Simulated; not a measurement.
# NaI (Fm-3m): the gap up the ladder of methods, part 2 of 2

What gap does each level of theory give for NaI (Fm-3m), and in what time?

Density functionals, hybrids and G0W0, plane waves, PAW. Known limits of the many-body steps: finite bands, screening cutoff and k mesh; no spin-orbit coupling in G0W0.

So far. Step 7 (PBE0 on the 4×4×4 mesh): Over mesh and listed points the gap is 5.352 eV, direct, at k = Γ. PBE0 against HSE06: 5.352 − 4.676 = +0.676 eV, with the same mesh, files and cutoff, and both edges at the same k points. Step 8 (DDH-PBE0 on the 4×4×4 mesh): Over mesh and listed points the gap is 5.677 eV, direct, at k = Γ. DDH-PBE0 against PBE0: 5.677 − 5.352 = +0.325 eV, with the same mesh, files and cutoff, and both edges at the same k points.

In doubt: masses and optical values from hybrid runs of this build are listed as unsure (steps 10, 11), which bears on the screening that GW takes from such a start.

## (9) G0W0@PBE, 4×4×4 mesh, 435 empty bands, screening to 200 eV

G0W0 replaces the xc potential by a self-energy built once from the orbitals of the start. Levels are corrected in the window of bands that the input names, at points of the mesh.

This step: G0W0 on PBE, plane waves, PAW.

input.yaml reads:

```yaml
crystal:
  lattice:
    - [0.0, 3.2364, 3.2364]
    - [3.2364, 0.0, 3.2364]
    - [3.2364, 3.2364, 0.0]
  atoms:
    - { symbol: Na, position: [0.0, 0.0, 0.0] }
    - { symbol: I, position: [0.5, 0.5, 0.5] }
kpoints:
  mp_grid: { grid: [4, 4, 4] }
hamiltonian:
  xc: pbe
scf:
  occupations: { method: fixed }
gw:
  n_empty_bands: 435
  ecut_chi: 200.0
  qp_bands: [v2, c2]
  qp_kpoints: band_edges
  screening: { model: contour_deformation }
```

The run is started by

```sh
$ dft run input.yaml --threads 3 --pin off --max-ram 92160MiB --backend cuda --events-out ev --progress --plain --runs-dir out --devices 1 --max-vram 13GiB
```

Numbers of over 12 decimals in the logs are rounded to 6 here.

The log of the run:

```text
GPUs: using 1 of 1 available (devices: 1).
[...]
GPU FFT provider: cuFFT
GPU libraries: cuBLAS 13.8.2, cuFFT 12.4.0, cuSOLVER 12.3.4
Crystal: 2 atoms, lattice volume = 67.798 Å³
Basis set: ecut = 420 eV, 1363 PW (Γ)
Bands: 17, of which v1, the nominal top of the filled ones, is band 13 counted from 1 (12 counted from 0)
Symmetry: 48 space group operations
[...]
k-points: 8 of 64
[...]
1    15     10.5540    -4.8221    -3.7099    -9.0453  0.8088    11.0713    11.0672  root
[...]
6    12      2.2948   -16.8329     1.6825   -13.4981  0.7848     0.5950     0.6425  root
     6    13      2.2948   -16.8329     1.6825   -13.4981  0.7848     0.5950     0.6425  root
     6    14      7.5352    -4.5127    -3.2664    -8.3657  0.8292     8.1256     8.1218  root
     6    15      8.6040    -3.3381    -3.1989    -6.9037  0.8283     8.9722     8.9707  root
[key lines of the parts left out:]
SCF converged after 8 iterations
Free energy (F): -9001.877046 eV
Fermi energy:    3.038382 eV
```

Wall time 15 s (1 × NVIDIA H100 80GB HBM3 (shared by 6 runs) with 3 threads of AMD EPYC 7R13 (Zen 3), shared host); peak memory 1.4 GiB; 17 s of CPU time.

This step gave:

```yaml
bands_summed: 448
rpa_eps_infinity_on_this_mesh_eigenvalues: 3.207, 3.207, 3.207
plane_waves_in_the_screening_matrix: 411
g0w0_gap_over_the_corrected_points: 5.658 eV
k_of_the_valence_top: 0, 0, 0
k_of_the_conduction_bottom: 0, 0, 0
starting_gap_on_the_mesh: 3.642 eV
z_at_the_valence_top: 0.7912
z_at_the_conduction_bottom: 0.8325
least_direct_g0w0_gap_over_the_corrected_points: 5.658 eV
```

Over 6 of 8 irreducible mesh points the G0W0 gap is 5.658 eV, direct, at k = Γ. The PBE gap of this run on the mesh is 3.642 eV. The two states that bound the G0W0 gap lie that far apart at the start, so the correction of the gap is 5.658 − 3.642 = +2.016 eV.

## (10) G0W0@HSE06, 4×4×4 mesh, 202 empty bands, screening to 120 eV

This step: G0W0 on HSE06, plane waves, PAW.

input.yaml, as its differences from that of step 9:

```diff
@@ -11,3 +11,3 @@
 hamiltonian:
-  xc: pbe
+  xc: hse06
 scf:
@@ -15,4 +15,4 @@
 gw:
-  n_empty_bands: 435
-  ecut_chi: 200.0
+  n_empty_bands: 202
+  ecut_chi: 120
   qp_bands: [v2, c2]
```

The log of the run:

```text
GPUs: using 1 of 1 available (devices: 1).
[...]
GPU FFT provider: cuFFT
GPU libraries: cuBLAS 13.8.2, cuFFT 12.4.0, cuSOLVER 12.3.4
Crystal: 2 atoms, lattice volume = 67.798 Å³
Basis set: ecut = 420 eV, 1363 PW (Γ)
Bands: 17, of which v1, the nominal top of the filled ones, is band 13 counted from 1 (12 counted from 0)
Symmetry: 48 space group operations
[...]
k-points: 8 of 64
[...]
1    14      8.2951    -5.1184    -3.1803    -8.7306  0.8483     8.7287     8.7271  root
     1    15     10.9306    -4.6507    -3.4072    -8.5037  0.8341    11.3787    11.3765  root
[...]
6    12      1.5324   -16.8557     1.5075   -14.2721  0.8132     0.4429     0.4564  root
     6    13      1.5324   -16.8557     1.5075   -14.2721  0.8132     0.4429     0.4564  root
     6    14      7.8660    -4.3602    -3.0530    -7.9303  0.8512     8.3853     8.3831  root
     6    15      8.8341    -3.2557    -2.9879    -6.6006  0.8502     9.1921     9.1910  root
[key lines of the parts left out:]
Free energy (F): -9006.879621 eV
Fermi energy:    2.335557 eV
```

The job ended after 25 s (1 × NVIDIA H100 80GB HBM3 (shared by 6 runs) with 3 threads; peak memory 1.2 GiB; 18 s of CPU time).

This step gave:

- bands summed: 215
- RPA ε∞ on this mesh (eigenvalues): 2.796, 2.796, 2.796
- plane waves in the screening matrix: 181
- G0W0 gap over the corrected points: 6.112 eV
- k of the valence top: 0, 0, 0
- k of the conduction bottom: 0, 0, 0
- starting gap on the mesh: 4.676 eV
- Z at the valence top: 0.8185
- Z at the conduction bottom: 0.8537
- least direct G0W0 gap over the corrected points: 6.112 eV

Over 6 of 8 irreducible mesh points the G0W0 gap is 6.112 eV, direct, at k = Γ. The HSE06 gap of this run on the mesh is 4.676 eV. The two states that bound the G0W0 gap lie that far apart at the start, so the correction of the gap is 6.112 − 4.676 = +1.436 eV. G0W0@HSE06 against G0W0@PBE with 215 bands (a further run, in the table below): 6.112 − 5.596 = +0.516 eV, with the same mesh, files and cutoffs, and both edges at the same k points.

## (11) G0W0@PBE0, 4×4×4 mesh, 202 empty bands, screening to 120 eV

This step: G0W0 on PBE0, plane waves, PAW.

input.yaml, as its differences from that of step 10:

```diff
@@ -11,3 +11,3 @@
 hamiltonian:
-  xc: hse06
+  xc: pbe0
 scf:
```

The log of the run:

```text
GPUs: using 1 of 1 available (devices: 1).
[...]
GPU FFT provider: cuFFT
GPU libraries: cuBLAS 13.8.2, cuFFT 12.4.0, cuSOLVER 12.3.4
Crystal: 2 atoms, lattice volume = 67.798 Å³
Basis set: ecut = 420 eV, 1363 PW (Γ)
Bands: 17, of which v1, the nominal top of the filled ones, is band 13 counted from 1 (12 counted from 0)
Symmetry: 48 space group operations
[...]
k-points: 8 of 64
[...]
1    14      8.6158    -5.1094    -3.0792    -8.3977  0.8585     8.8252     8.8249  root
     1    15     11.2771    -4.6384    -3.2858    -8.1392  0.8459    11.4926    11.4921  root
[...]
6    12      1.1427   -16.8442     1.3824   -14.6416  0.8261     0.3161     0.3225  root
     6    13      1.1427   -16.8442     1.3824   -14.6416  0.8261     0.3161     0.3225  root
     6    14      8.2036    -4.3549    -2.9519    -7.5869  0.8612     8.4842     8.4837  root
     6    15      9.1538    -3.2460    -2.8876    -6.2663  0.8603     9.2865     9.2864  root
[key lines of the parts left out:]
Free energy (F): -9006.141742 eV
Fermi energy:    1.963834 eV
```

Wall time 32 s (1 × NVIDIA H100 80GB HBM3 (shared by 6 runs) with 3 threads); peak memory 1.2 GiB.

Numbers from this step:

```yaml
bands_summed: 215
rpa_eps_infinity_on_this_mesh_eigenvalues: 2.661, 2.661, 2.661
plane_waves_in_the_screening_matrix: 181
g0w0_gap_over_the_corrected_points: 6.327 eV
k_of_the_valence_top: 0, 0, 0
k_of_the_conduction_bottom: 0, 0, 0
starting_gap_on_the_mesh: 5.352 eV
z_at_the_valence_top: 0.8307
z_at_the_conduction_bottom: 0.8634
least_direct_g0w0_gap_over_the_corrected_points: 6.327 eV
```

Over 6 of 8 irreducible mesh points the G0W0 gap is 6.327 eV, direct, at k = Γ. The PBE0 gap of this run on the mesh is 5.352 eV. The two states that bound the G0W0 gap lie that far apart at the start, so the correction of the gap is 6.327 − 5.352 = +0.975 eV. G0W0@PBE0 against G0W0@HSE06 with 215 bands: 6.327 − 6.112 = +0.215 eV, with the same mesh, files and cutoffs, and both edges at the same k points.

## (12) The ladder

Each gap is the least one over the points named; times are wall times on shared hosts, not benchmarks. A G0W0 time includes the run's own self-consistent start. Runs with listed points see these and the mesh alone, so an edge that moves elsewhere is missed. Rows marked * are further runs, not shown as steps, whose inputs differ from the G0W0 step on the same start in the columns given; solver thresholds can differ too.

```
     level   mesh       files, cutoff  bands summed, screening                          points  gap (eV)  valence top  conduction bottom  least direct gap (eV)   time
       LDA  6×6×6  soft_2 PAW, 420 eV                        -          mesh and listed points     3.333            Γ                  Γ                  3.333  7.5 s
       PBE  6×6×6  soft_2 PAW, 420 eV                        -                   mesh and path     3.644            Γ                  Γ                  3.644  8.3 s
   PBE+SOC  6×6×6  soft_2 PAW, 420 eV                        -          mesh and listed points     3.307            Γ                  Γ                  3.307  8.5 s
    r2SCAN  6×6×6  soft_2 PAW, 500 eV                        -          mesh and listed points     4.429            Γ                  Γ                  4.429  5.5 s
     HSE06  4×4×4  soft_2 PAW, 420 eV                        -          mesh and listed points     4.676            Γ                  Γ                  4.676   15 s
      PBE0  4×4×4  soft_2 PAW, 420 eV                        -          mesh and listed points     5.352            Γ                  Γ                  5.352  9.9 s
  DDH-PBE0  4×4×4  soft_2 PAW, 420 eV                        -          mesh and listed points     5.677            Γ                  Γ                  5.677   33 s
 G0W0@PBE*  4×4×4  soft_2 PAW, 420 eV                84, 60 eV  6 of 8 irreducible mesh points     5.402            Γ                  Γ                  5.402  5.3 s
 G0W0@PBE*  4×4×4  soft_2 PAW, 420 eV              215, 120 eV  6 of 8 irreducible mesh points     5.596            Γ                  Γ                  5.596  7.7 s
  G0W0@PBE  4×4×4  soft_2 PAW, 420 eV              448, 200 eV  6 of 8 irreducible mesh points     5.658            Γ                  Γ                  5.658   15 s
G0W0@HSE06  4×4×4  soft_2 PAW, 420 eV              215, 120 eV  6 of 8 irreducible mesh points     6.112            Γ                  Γ                  6.112   25 s
 G0W0@PBE0  4×4×4  soft_2 PAW, 420 eV              215, 120 eV  6 of 8 irreducible mesh points     6.327            Γ                  Γ                  6.327   32 s
```

## (13) Outcome

| Quantity | Value |
| --- | --- |
| LDA, over mesh and listed points | 3.333 eV |
| PBE, over mesh and path | 3.644 eV |
| PBE+SOC, over mesh and listed points | 3.307 eV |
| r2SCAN, over mesh and listed points | 4.429 eV |
| HSE06, over mesh and listed points | 4.676 eV |
| PBE0, over mesh and listed points | 5.352 eV |
| DDH-PBE0, over mesh and listed points | 5.677 eV |
| G0W0@PBE (448 bands, 4×4×4), over 6 of 8 irreducible mesh points | 5.658 eV |
| G0W0@HSE06, over 6 of 8 irreducible mesh points | 6.112 eV |
| G0W0@PBE0, over 6 of 8 irreducible mesh points | 6.327 eV |
| known limits | finite bands, screening cutoff and k mesh; no spin-orbit coupling in G0W0 |

**Reading.** The rows run from 3.307 eV (PBE+SOC) to 6.327 eV (G0W0@PBE0). They differ in mesh, plane-wave cutoff, bands and screening cutoff of G0W0 and the points over which the gap was sought as well as in level, so only pairs that share these are like for like. PBE against LDA: 3.644 − 3.333 = +0.311 eV, with the same mesh, files and cutoff, and both edges at the same k points. PBE+SOC against PBE: 3.307 − 3.644 = −0.337 eV, with the same mesh, set of files (read in its fully relativistic form for the spin-orbit run) and cutoff, and both edges at the same k points. The spin-orbit run sees mesh and listed points alone, so its gap is an upper bound: the coupling can move an edge off these points, and the change over the zone, its sign included where it is small, is not known. PBE0 against HSE06: 5.352 − 4.676 = +0.676 eV, with the same mesh, files and cutoff, and both edges at the same k points. DDH-PBE0 against PBE0: 5.677 − 5.352 = +0.325 eV, with the same mesh, files and cutoff, and both edges at the same k points. G0W0@HSE06 against G0W0@PBE with 215 bands: 6.112 − 5.596 = +0.516 eV, with the same mesh, files and cutoffs, and both edges at the same k points. G0W0@PBE0 against G0W0@HSE06 with 215 bands: 6.327 − 6.112 = +0.215 eV, with the same mesh, files and cutoffs, and both edges at the same k points. The dielectric-dependent hybrid took 0.296 of exact exchange, against 0.25 in PBE0. G0W0@PBE (448 bands, 4×4×4) moves the gap of its own start on the mesh by 5.658 − 3.642 = +2.016 eV, between the same two levels. Both edges that PBE shows over mesh and path lie at k points where levels were corrected. Levels at other points were not corrected, so a lower G0W0 gap elsewhere in the zone is not ruled out. G0W0@HSE06 moves the gap of its own start on the mesh by 6.112 − 4.676 = +1.436 eV, between the same two levels. Both edges that HSE06 shows over mesh and listed points lie at k points where levels were corrected. Levels at other points were not corrected, so a lower G0W0 gap elsewhere in the zone is not ruled out. G0W0@PBE0 moves the gap of its own start on the mesh by 6.327 − 5.352 = +0.975 eV, between the same two levels. Both edges that PBE0 shows over mesh and listed points lie at k points where levels were corrected. Levels at other points were not corrected, so a lower G0W0 gap elsewhere in the zone is not ruled out. What spin-orbit coupling does to the G0W0 levels was not computed, so no sum with the G0W0 gap is formed. For G0W0@PBE: from 84 bands and 60 eV to 448 bands and 200 eV the gap moves by 5.658 − 5.402 = +0.256 eV (rung by rung 5.402, 5.596, 5.658 eV); bands and screening cutoff rise together, so their parts are not told apart. A line in one over the bands through the two highest rungs gives 5.658 + (5.658 − 5.596) × 215 / (448 − 215) = 5.715 eV, and through the pair below 5.596 + (5.596 − 5.402) × 84 / (215 − 84) = 5.720 eV. The two agree within 0.03 eV and the same two states bound the gap in each rung, so 5.715 eV is taken as an estimate of the limit on this mesh. The other G0W0 rows are shown at one basis each (215 bands), so their distance from the limit is not known here. The G0W0 runs are scalar-relativistic. No pair of G0W0 runs that differ in the mesh alone is shown (4×4×4 is a supercell whose nearest images lie 18 Å apart), so the error from the mesh is not known here. G0W0@PBE runs of this series with other atomic data on the same mesh, not shown as steps, give 5.593 eV (hard PAW, 700 eV, 215 bands, screening to 120 eV; the table's row with the same empty bands and screening cutoff has 5.596 eV); where bands and cutoffs differ too, the part of the files is not isolated.

[Paths, hosts, dates, memory and timing lines, banners, echoed tables and standing remarks are left out of the program output.]

[Logs are printed without paths, hosts, clocks, repeated set-up lines and the standing remarks that a program may print on its own settings, such as how far it seeks lower states.]

[Runs of the session that timed out or met a known fault of the program may be left out.]

[Cells called generated may have been cut or substituted from an entry of the Crystallography Open Database or the Materials Project.]

[Hosts, paths, dates, database ids (printed as entryN), source tags and the programs' standing remarks are cut or masked in the printed files.]

[Where an RPA ε∞ is given, it is that of the G0W0 mesh and is not shown converged in it. Names of k-points follow the symmetry that the program found, which can be lower than the space group named. Band edges on a path are those of the sampled points; other points can move an edge, and change direct to indirect where valleys lie close.]

[Hybrid gaps are those of their k-mesh and are not shown converged in it.]
